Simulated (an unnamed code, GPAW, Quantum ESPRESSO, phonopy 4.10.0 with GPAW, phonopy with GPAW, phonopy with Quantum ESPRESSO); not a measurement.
Consider WC (Qusongite), space group P-6m2.

```
W C
1.0
     2.88432    0.00000    0.00000
    -1.44216    2.49789    0.00000
     0.00000    0.00000    2.81203
W C
1 1
Direct
  0.00000 0.00000 0.00000
  0.66667 0.33333 0.50000
```

Level of theory: DFT LDA, scalar-relativistic, plane waves, GPAW PAW setups, in phonopy 4.10.0 with GPAW 26.7.0. Run with cutoff 650 eV, smearing width 0.1 eV, 24×24×19 k-mesh, 1×1×1 supercell, displacement 0.02 Å, n displaced cells 2.

No LO-TO term; unit eigenvectors of the mass-weighted matrix.

Q: Give the vibrational modes at Γ at this level of theory.

2 atoms give 6 modes, of which three are translations at zero and 3 are optical. In the optical mode the centre of mass rests, so C takes the share M(W)/(M(C) + M(W)) = 94 % of the kinetic energy. The highest mode in this list at Γ lies at 627.7 cm⁻¹.

Modes at Γ, with each element's share of the kinetic energy:

| mode | frequency (cm⁻¹) | W % | C % |
| --- | --- | --- | --- |
| 1 | 0.0 | 94 | 6 |
| 2 | 0.0 | 94 | 6 |
| 3 | 0.0 | 94 | 6 |
| 4 | 592.4 | 6 | 94 |
| 5 | 627.7 | 6 | 94 |
| 6 | 627.7 | 6 | 94 |

Displacements in mode 4 (592.4 cm⁻¹), the largest set to 1:
```
W1   0.00  0.00 -0.07
C2   0.00  0.00  1.00
```

Displacements in mode 5 (627.7 cm⁻¹), the largest set to 1:
```
W1   0.00 -0.07  0.00
C2   0.00  1.00  0.00
```

The run (GPAW, forces on displaced supercells, LDA, WC, 2 atoms, k-mesh 24×24×19, supercell 1×1×1) took 28 min on 4 MPI ranks of Intel Xeon at 2.50GHz (Skylake/Cascade Lake), shared host.

[Host names and launcher messages were left out of these logs when they were recorded.]

[Logs are printed without paths, hosts, clocks, repeated set-up lines and the standing remarks that a program may print on its own settings, such as how far it seeks lower states.]

[Hosts, paths, dates, database ids (printed as entryN), source tags and the programs' standing remarks are cut or masked in the printed files.]

[This study's Quantum ESPRESSO runs used version 7.5.]
